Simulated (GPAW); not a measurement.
**Cost against accuracy in the optics of InP**

Settings are changed, step by step, from a base run on InP. The cell comes from an older database entry, whose edges can differ from later determinations, mostly by under a per cent.

Method: DFT, PBE, plane-wave PAW (GPAW data sets), scalar-relativistic, RPA, optical limit, in GPAW 26.7.0.

The database entry behind the starting cell differs from later determinations by our own check (0.1 to 0.3 % short, probably kX units), so it need not match the best structure at ambient conditions.

### Step 1. The starting structure

Symmetry: F-43m, No. 216, cubic system. Conventional cell: a = 5.861 Å, b = 5.861 Å, c = 5.861 Å, α = 90.00°, β = 90.00°, γ = 90.00°. Nearest to In lie 4 P at 2.54 Å. P has 4 In at 2.54 Å nearest. Farther neighbours are not listed.

As a file:

```xyz
2
Lattice="0.0000 2.9305 2.9305 2.9305 0.0000 2.9305 2.9305 2.9305 0.0000" Properties=species:S:1:pos:R:3 pbc="T T T"
In    0.0000    0.0000    0.0000
P     4.3957    4.3957    4.3957
```

### Step 2. Dielectric function, RPA

Transitions between filled and empty bands, summed over the zone, give the optical response, so mesh, band count and broadening shape it.

The induced potential is part of this response.

The input, df.py:

```python
from gpaw.response.df import DielectricFunction

df = DielectricFunction('full.gpw', frequencies={'type': 'nonlinear', 'domega0': 0.03, 'omega2': 8},
                        ecut=50,
                        eta=0.15,
                        nbands=34,
                        txt='df.txt')
for direction in ['x']:
    df.get_dielectric_function(xc='RPA', direction=direction, filename=f'df_{direction}.csv')
```

The run is started by

```bash
$ OMP_NUM_THREADS=1 python df.py
```

What it wrote:

```text
Using integrator: PointIntegrator
NonLinearFrequencyDescriptor(from 0.000 to 48.709 eV, 462 points)
Nonperiodic BCs:  [False False False]
Using integrator: PointIntegrator
NonLinearFrequencyDescriptor(from 0.000 to 48.709 eV, 462 points)
Nonperiodic BCs:  [False False False]

Calculating chi0 body with:
    Ground state adapter containing:
    Number of spins: 1
    Number of kpoints: 1000
    Number of irreducible kpoints: 47
    Number of completely occupied states: 9
    Number of partially occupied states: 9

    Linear response parametrization:
    q_c: [0.0, 0.0, 0.0]
[...]
Calculating chi0 optical extensions with:
    Ground state adapter containing:
    Number of spins: 1
    Number of kpoints: 1000
    Number of irreducible kpoints: 47
    Number of completely occupied states: 9
    Number of partially occupied states: 9

    Linear response parametrization:
    Number of frequency points: 462
    Planewave cutoff: 50.0
    Number of bands: 34
    Number of planewaves: 51
    Broadening (eta): 0.15
Integrating chi0 head and wings.

Symmetries of q_c:
    Direct symmetries (Uq -> q): 24
    Indirect symmetries (TUq -> q): 24
In total 48 allowed symmetries.

47 groups of equivalent kpoints. 95.3% reduction.

Integral kind: spectral function wings
```

It took 7.3 s on 1 thread of Arm Neoverse V2, shared host; peak memory 0.3 GiB.

Numbers from this step:

- electronic dielectric constant ε∞, mean over x, y and z (by symmetry where fewer were run): 11.86
- main peak of Im epsilon, first axis: 4.244 eV

The Im ε, E ∥ x has structure finer than the step of the table below, so its rows give means over 0.5 eV, whole bins alone (the curve runs from 0 to 14.0 eV). Peaks (eV: height): 0.72: 4.70, 4.24: 20.2, 5.08: 14.1.

Values under the direct gap are tails of Lorentzian lines. The Im ε, E ∥ x by photon energy; means over each step:

```tsv
photon energy (eV)	Im ε, E ∥ x
0.5	2.15
1.0	1.90
1.5	2.98
2.0	4.38
2.5	8.04
3.0	8.45
3.5	8.45
4.0	13.8
4.5	12.5
5.0	12.1
5.5	8.09
6.0	6.26
6.5	5.37
7.0	4.05
7.5	3.23
8.0	2.55
8.5	2.10
9.0	1.83
9.5	1.59
10.0	1.27
10.5	1.11
11.0	0.891
11.5	0.746
12.0	0.588
12.5	0.570
13.0	0.524
13.5	0.481
```

### Step 3. Scissors of 0.4 eV

A scissors shift moves all empty bands up rigidly, as a cheap stand-in for the quasiparticle correction.

Edit df.py of step 2 so:

```diff
@@ -6,2 +6,3 @@
                         nbands=34,
+                        eshift=0.4,
                         txt='df.txt')
```

The run is started by

```bash
$ OMP_NUM_THREADS=1 python df.py
```

What it wrote:

```text
Using integrator: PointIntegrator
NonLinearFrequencyDescriptor(from 0.000 to 48.709 eV, 462 points)
Nonperiodic BCs:  [False False False]
Using integrator: PointIntegrator
NonLinearFrequencyDescriptor(from 0.000 to 48.709 eV, 462 points)
Nonperiodic BCs:  [False False False]

Calculating chi0 body with:
    Ground state adapter containing:
    Number of spins: 1
    Number of kpoints: 1000
    Number of irreducible kpoints: 47
    Number of completely occupied states: 9
    Number of partially occupied states: 9

    Linear response parametrization:
    q_c: [0.0, 0.0, 0.0]
[...]
Calculating chi0 optical extensions with:
    Ground state adapter containing:
    Number of spins: 1
    Number of kpoints: 1000
    Number of irreducible kpoints: 47
    Number of completely occupied states: 9
    Number of partially occupied states: 9

    Linear response parametrization:
    Number of frequency points: 462
    Planewave cutoff: 50.0
    Number of bands: 34
    Number of planewaves: 51
    Broadening (eta): 0.15
Integrating chi0 head and wings.

Symmetries of q_c:
    Direct symmetries (Uq -> q): 24
    Indirect symmetries (TUq -> q): 24
In total 48 allowed symmetries.

47 groups of equivalent kpoints. 95.3% reduction.

Integral kind: spectral function wings
```

It took 7.2 s on 1 thread; peak memory 0.3 GiB.

This step gave:

| Item | Value |
| --- | --- |
| electronic dielectric constant ε∞, mean over x, y and z (by symmetry where fewer were run) | 10.34 |
| main peak of Im epsilon, first axis | 4.645 eV |

The Im ε has structure finer than the step of the table below, so its rows give means over 0.5 eV, whole bins alone (the curve runs from 0 to 14.0 eV). Peaks (eV: height): base run 0.72: 4.70, 4.24: 20.2, 5.08: 14.1; scissors of 0.4 eV 1.11: 4.80, 4.65: 20.2, 5.47: 14.2.

The runs together. Table of Im ε by photon energy; means over each step:

```tsv
photon energy (eV)	base run	scissors of 0.4 eV
0.5	2.15	0.362
1.0	1.90	2.86
1.5	2.98	1.50
2.0	4.38	3.35
2.5	8.04	5.50
3.0	8.45	7.84
3.5	8.45	8.95
4.0	13.8	8.29
4.5	12.5	15.9
5.0	12.1	10.7
5.5	8.09	12.0
6.0	6.26	7.79
6.5	5.37	5.89
7.0	4.05	5.19
7.5	3.23	3.86
8.0	2.55	3.14
8.5	2.10	2.44
9.0	1.83	2.02
9.5	1.59	1.81
10.0	1.27	1.49
10.5	1.11	1.31
11.0	0.891	1.05
11.5	0.746	0.869
12.0	0.588	0.721
12.5	0.570	0.580
13.0	0.524	0.577
13.5	0.481	0.509
```

ε∞ goes from 11.9 to 10.3 and the main peak goes from 4.24 to 4.64 eV, at about the same cost.

### Step 4. Scissors of 0.8 eV

Edit df.py of step 3 so:

```diff
@@ -6,3 +6,3 @@
                         nbands=34,
-                        eshift=0.4,
+                        eshift=0.8,
                         txt='df.txt')
```

The run is started by

```bash
$ OMP_NUM_THREADS=1 python df.py
```

What it wrote:

```text
Using integrator: PointIntegrator
NonLinearFrequencyDescriptor(from 0.000 to 48.709 eV, 462 points)
Nonperiodic BCs:  [False False False]
Using integrator: PointIntegrator
NonLinearFrequencyDescriptor(from 0.000 to 48.709 eV, 462 points)
Nonperiodic BCs:  [False False False]

Calculating chi0 body with:
    Ground state adapter containing:
    Number of spins: 1
    Number of kpoints: 1000
    Number of irreducible kpoints: 47
    Number of completely occupied states: 9
    Number of partially occupied states: 9

    Linear response parametrization:
    q_c: [0.0, 0.0, 0.0]
[...]
Calculating chi0 optical extensions with:
    Ground state adapter containing:
    Number of spins: 1
    Number of kpoints: 1000
    Number of irreducible kpoints: 47
    Number of completely occupied states: 9
    Number of partially occupied states: 9

    Linear response parametrization:
    Number of frequency points: 462
    Planewave cutoff: 50.0
    Number of bands: 34
    Number of planewaves: 51
    Broadening (eta): 0.15
Integrating chi0 head and wings.

Symmetries of q_c:
    Direct symmetries (Uq -> q): 24
    Indirect symmetries (TUq -> q): 24
In total 48 allowed symmetries.

47 groups of equivalent kpoints. 95.3% reduction.

Integral kind: spectral function wings
```

Run time: 7.2 s. Hardware: 1 thread; peak memory 0.3 GiB.

This step gave:

| Property | Result |
| --- | --- |
| electronic dielectric constant ε∞, mean over x, y and z (by symmetry where fewer were run) | 9.319 |
| main peak of Im epsilon, first axis | 5.044 eV |

The Im ε has structure finer than the step of the table below, so its rows give means over 0.5 eV, whole bins alone (the curve runs from 0 to 14.0 eV). Peaks (eV: height): base run 0.72: 4.70, 4.24: 20.2, 5.08: 14.1; scissors of 0.8 eV 1.52: 4.77, 5.03: 20.2, 5.87: 14.2.

The runs together. The Im ε by photon energy; means over each step:

```tsv
photon energy (eV)	base run	scissors of 0.8 eV
0.5	2.15	0.145
1.0	1.90	0.591
1.5	2.98	3.12
2.0	4.38	1.48
2.5	8.04	3.53
3.0	8.45	6.76
3.5	8.45	7.61
4.0	13.8	9.22
4.5	12.5	8.69
5.0	12.1	16.7
5.5	8.09	10.1
6.0	6.26	11.3
6.5	5.37	7.59
7.0	4.05	5.72
7.5	3.23	4.99
8.0	2.55	3.65
8.5	2.10	3.02
9.0	1.83	2.38
9.5	1.59	1.94
10.0	1.27	1.81
10.5	1.11	1.41
11.0	0.891	1.32
11.5	0.746	1.00
12.0	0.588	0.845
12.5	0.570	0.689
13.0	0.524	0.581
13.5	0.481	0.578
```

ε∞ goes from 11.9 to 9.32 and the main peak goes from 4.24 to 5.04 eV, at about the same cost.

### Step 5. Scissors of 1.2 eV

Edit df.py of step 4 so:

```diff
@@ -6,3 +6,3 @@
                         nbands=34,
-                        eshift=0.8,
+                        eshift=1.2,
                         txt='df.txt')
```

The run is started by

```bash
$ OMP_NUM_THREADS=1 python df.py
```

What it wrote:

```text
Using integrator: PointIntegrator
NonLinearFrequencyDescriptor(from 0.000 to 48.709 eV, 462 points)
Nonperiodic BCs:  [False False False]
Using integrator: PointIntegrator
NonLinearFrequencyDescriptor(from 0.000 to 48.709 eV, 462 points)
Nonperiodic BCs:  [False False False]

Calculating chi0 body with:
    Ground state adapter containing:
    Number of spins: 1
    Number of kpoints: 1000
    Number of irreducible kpoints: 47
    Number of completely occupied states: 9
    Number of partially occupied states: 9

    Linear response parametrization:
    q_c: [0.0, 0.0, 0.0]
[...]
Calculating chi0 optical extensions with:
    Ground state adapter containing:
    Number of spins: 1
    Number of kpoints: 1000
    Number of irreducible kpoints: 47
    Number of completely occupied states: 9
    Number of partially occupied states: 9

    Linear response parametrization:
    Number of frequency points: 462
    Planewave cutoff: 50.0
    Number of bands: 34
    Number of planewaves: 51
    Broadening (eta): 0.15
Integrating chi0 head and wings.

Symmetries of q_c:
    Direct symmetries (Uq -> q): 24
    Indirect symmetries (TUq -> q): 24
In total 48 allowed symmetries.

47 groups of equivalent kpoints. 95.3% reduction.

Integral kind: spectral function wings
```

Run time: 7.2 s. Hardware: 1 thread; peak memory 0.3 GiB.

This step gave:

```
electronic dielectric constant ε∞, mean over x, y and z (by symmetry where fewer were run) : 8.555
main peak of Im epsilon, first axis                                                        : 5.446 eV
```

The Im ε has structure finer than the step of the table below, so its rows give means over 0.5 eV, whole bins alone (the curve runs from 0 to 14.0 eV). Peaks (eV: height): base run 0.72: 4.70, 4.24: 20.2, 5.08: 14.1; scissors of 1.2 eV 1.91: 4.84, 5.47: 20.2, 6.28: 14.2.

The runs together. Im ε against photon energy; means over each step:

```tsv
photon energy (eV)	base run	scissors of 1.2 eV
0.5	2.15	0.0822
1.0	1.90	0.223
1.5	2.98	0.923
2.0	4.38	3.08
2.5	8.04	1.83
3.0	8.45	3.60
3.5	8.45	7.78
4.0	13.8	7.69
4.5	12.5	9.09
5.0	12.1	9.83
5.5	8.09	16.2
6.0	6.26	10.7
6.5	5.37	10.1
7.0	4.05	7.31
7.5	3.23	5.64
8.0	2.55	4.74
8.5	2.10	3.48
9.0	1.83	2.90
9.5	1.59	2.31
10.0	1.27	1.90
10.5	1.11	1.79
11.0	0.891	1.35
11.5	0.746	1.29
12.0	0.588	0.976
12.5	0.570	0.821
13.0	0.524	0.658
13.5	0.481	0.586
```

ε∞ goes from 11.9 to 8.55 and the main peak goes from 4.24 to 5.45 eV, at about the same cost.

### Step 6. Scissors of 1.6 eV

The gap is opened by hand; the transitions move up and the static response falls.

Edit df.py of step 5 so:

```diff
@@ -6,3 +6,3 @@
                         nbands=34,
-                        eshift=1.2,
+                        eshift=1.6,
                         txt='df.txt')
```

The run is started by

```bash
$ OMP_NUM_THREADS=1 python df.py
```

What it wrote:

```text
Using integrator: PointIntegrator
NonLinearFrequencyDescriptor(from 0.000 to 48.709 eV, 462 points)
Nonperiodic BCs:  [False False False]
Using integrator: PointIntegrator
NonLinearFrequencyDescriptor(from 0.000 to 48.709 eV, 462 points)
Nonperiodic BCs:  [False False False]

Calculating chi0 body with:
    Ground state adapter containing:
    Number of spins: 1
    Number of kpoints: 1000
    Number of irreducible kpoints: 47
    Number of completely occupied states: 9
    Number of partially occupied states: 9

    Linear response parametrization:
    q_c: [0.0, 0.0, 0.0]
[...]
Calculating chi0 optical extensions with:
    Ground state adapter containing:
    Number of spins: 1
    Number of kpoints: 1000
    Number of irreducible kpoints: 47
    Number of completely occupied states: 9
    Number of partially occupied states: 9

    Linear response parametrization:
    Number of frequency points: 462
    Planewave cutoff: 50.0
    Number of bands: 34
    Number of planewaves: 51
    Broadening (eta): 0.15
Integrating chi0 head and wings.

Symmetries of q_c:
    Direct symmetries (Uq -> q): 24
    Indirect symmetries (TUq -> q): 24
In total 48 allowed symmetries.

47 groups of equivalent kpoints. 95.3% reduction.

Integral kind: spectral function wings
```

The job ended after 7.3 s (1 thread; peak memory 0.3 GiB).

This step gave:

- electronic dielectric constant ε∞, mean over x, y and z (by symmetry where fewer were run): 7.947
- main peak of Im epsilon, first axis: 5.846 eV

The Im ε has structure finer than the step of the table below, so its rows give means over 0.25 eV, whole bins alone (the curve runs from 0 to 14.0 eV). Peaks (eV: height): base run 0.716: 4.70, 4.245: 20.2, 5.077: 14.1; scissors of 1.6 eV 2.318: 4.81, 5.867: 20.2, 6.656: 14.3.

The runs together. Table of Im ε by photon energy; means over each step:

```tsv
photon energy (eV)	base run	scissors of 1.6 eV
0.25	0.431	0.0259
0.50	1.84	0.0537
0.75	3.88	0.0860
1.00	1.52	0.127
1.25	1.29	0.185
1.50	3.17	0.281
1.75	3.56	0.489
2.00	3.65	1.20
2.25	7.89	3.81
2.50	8.28	2.45
2.75	7.18	1.28
3.00	8.60	2.16
3.25	9.45	4.17
3.50	8.19	3.04
3.75	8.38	6.37
4.00	13.6	8.82
4.25	18.8	7.33
4.50	11.2	7.97
4.75	9.49	9.33
5.00	13.2	8.98
5.25	10.6	7.97
5.50	7.58	11.0
5.75	7.82	17.9
6.00	6.01	15.1
6.25	5.57	9.07
6.50	5.43	11.8
6.75	4.78	12.8
7.00	4.05	8.14
7.25	3.50	8.03
7.50	3.15	6.80
7.75	3.01	5.69
8.00	2.46	5.69
8.25	2.34	5.16
8.50	2.06	4.51
8.75	1.90	3.66
9.00	1.80	3.41
9.25	1.78	3.15
9.50	1.63	2.76
9.75	1.28	2.41
10.00	1.28	2.28
10.25	1.32	2.00
10.50	1.09	1.85
10.75	0.959	1.90
11.00	0.893	1.73
11.25	0.808	1.49
11.50	0.748	1.26
11.75	0.660	1.38
12.00	0.574	1.25
12.25	0.569	1.00
12.50	0.568	0.980
12.75	0.573	0.852
13.00	0.521	0.818
13.25	0.478	0.717
13.50	0.495	0.631
13.75	0.439	0.582
```

ε∞ goes from 11.9 to 7.95 and the main peak goes from 4.24 to 5.85 eV, at about the same cost.

### Step 7. Scissors of 2 eV

Edit df.py of step 6 so:

```diff
@@ -6,3 +6,3 @@
                         nbands=34,
-                        eshift=1.6,
+                        eshift=2.0,
                         txt='df.txt')
```

The run is started by

```bash
$ OMP_NUM_THREADS=1 python df.py
```

What it wrote:

```text
Using integrator: PointIntegrator
NonLinearFrequencyDescriptor(from 0.000 to 48.709 eV, 462 points)
Nonperiodic BCs:  [False False False]
Using integrator: PointIntegrator
NonLinearFrequencyDescriptor(from 0.000 to 48.709 eV, 462 points)
Nonperiodic BCs:  [False False False]

Calculating chi0 body with:
    Ground state adapter containing:
    Number of spins: 1
    Number of kpoints: 1000
    Number of irreducible kpoints: 47
    Number of completely occupied states: 9
    Number of partially occupied states: 9

    Linear response parametrization:
    q_c: [0.0, 0.0, 0.0]
[...]
Calculating chi0 optical extensions with:
    Ground state adapter containing:
    Number of spins: 1
    Number of kpoints: 1000
    Number of irreducible kpoints: 47
    Number of completely occupied states: 9
    Number of partially occupied states: 9

    Linear response parametrization:
    Number of frequency points: 462
    Planewave cutoff: 50.0
    Number of bands: 34
    Number of planewaves: 51
    Broadening (eta): 0.15
Integrating chi0 head and wings.

Symmetries of q_c:
    Direct symmetries (Uq -> q): 24
    Indirect symmetries (TUq -> q): 24
In total 48 allowed symmetries.

47 groups of equivalent kpoints. 95.3% reduction.

Integral kind: spectral function wings
```

Run time: 7.3 s. Hardware: 1 thread; peak memory 0.3 GiB.

Numbers from this step:

- electronic dielectric constant ε∞, mean over x, y and z (by symmetry where fewer were run): 7.447
- main peak of Im epsilon, first axis: 6.244 eV

The Im ε has structure finer than the step of the table below, so its rows give means over 0.5 eV, whole bins alone (the curve runs from 0 to 14.0 eV). Peaks (eV: height): base run 0.72: 4.70, 4.24: 20.2, 5.08: 14.1; scissors of 2 eV 2.70: 4.80, 6.23: 20.3, 7.04: 14.3.

The runs together. Table of Im ε by photon energy; means over each step:

```tsv
photon energy (eV)	base run	scissors of 2 eV
0.5	2.15	0.0389
1.0	1.90	0.0871
1.5	2.98	0.166
2.0	4.38	0.375
2.5	8.04	2.33
3.0	8.45	2.02
3.5	8.45	3.07
4.0	13.8	4.47
4.5	12.5	8.15
5.0	12.1	8.56
5.5	8.09	8.56
6.0	6.26	13.9
6.5	5.37	12.6
7.0	4.05	12.3
7.5	3.23	8.22
8.0	2.55	6.39
8.5	2.10	5.49
9.0	1.83	4.16
9.5	1.59	3.32
10.0	1.27	2.63
10.5	1.11	2.17
11.0	0.891	1.89
11.5	0.746	1.65
12.0	0.588	1.32
12.5	0.570	1.15
13.0	0.524	0.932
13.5	0.481	0.780
```

ε∞ goes from 11.9 to 7.45 and the main peak goes from 4.24 to 6.24 eV, at about the same cost.

### Step 8. Runs side by side

Times are for 1 thread of Arm Neoverse V2, shared host. The series side by side:

```tsv
no.	run	electronic dielectric constant ε∞, mean over x, y and z (by symmetry where fewer were run)	main peak of Im epsilon, first axis (eV)	time	memory (GiB)
1	dielectric function, RPA	11.86	4.244	7.3 s	0.3
2	scissors of 0.4 eV	10.34	4.645	7.2 s	0.3
3	scissors of 0.8 eV	9.319	5.044	7.2 s	0.3
4	scissors of 1.2 eV	8.555	5.446	7.2 s	0.3
5	scissors of 1.6 eV	7.947	5.846	7.3 s	0.3
6	scissors of 2 eV	7.447	6.244	7.3 s	0.3
```

### Step 9. Outcome

```yaml
electronic_dielectric_constant_eps_infinity_mean_over_x_y_and_z_by_symmetry_where_fewer_were_run_rpa: 11.9
main_peak_of_im_epsilon_first_axis: 4.24 eV
```

**Reading.** ε∞ moves most in “scissors of 2 eV” (-37 %), “scissors of 1.6 eV” (-33 %) and “scissors of 1.2 eV” (-28 %). Local fields change the static value along x from 12.93 to 11.86 (-8 %). Across the runs of step 8 the electronic dielectric constant ε∞, mean over x, y and z (by symmetry where fewer were run) runs from 7.45 (scissors of 2 eV) to 11.9 (dielectric function, RPA). Excitons and phonon-assisted transitions are missing; PBE gaps are as a rule too small, which pulls the onset down and ε∞ up. Spin-orbit coupling is left out although heavy atoms are present. The sum runs over mesh points, so small or evenly spaced maxima can still be ripples of the mesh.

[Machine, clock and banner lines and Python warnings are left out of the logs.]

[Logs are printed without paths, hosts, clocks, repeated set-up lines and the standing remarks that a program may print on its own settings, such as how far it seeks lower states.]

[Hosts, paths, dates, database ids (printed as entryN), source tags and the programs' standing remarks are cut or masked in the printed files.]
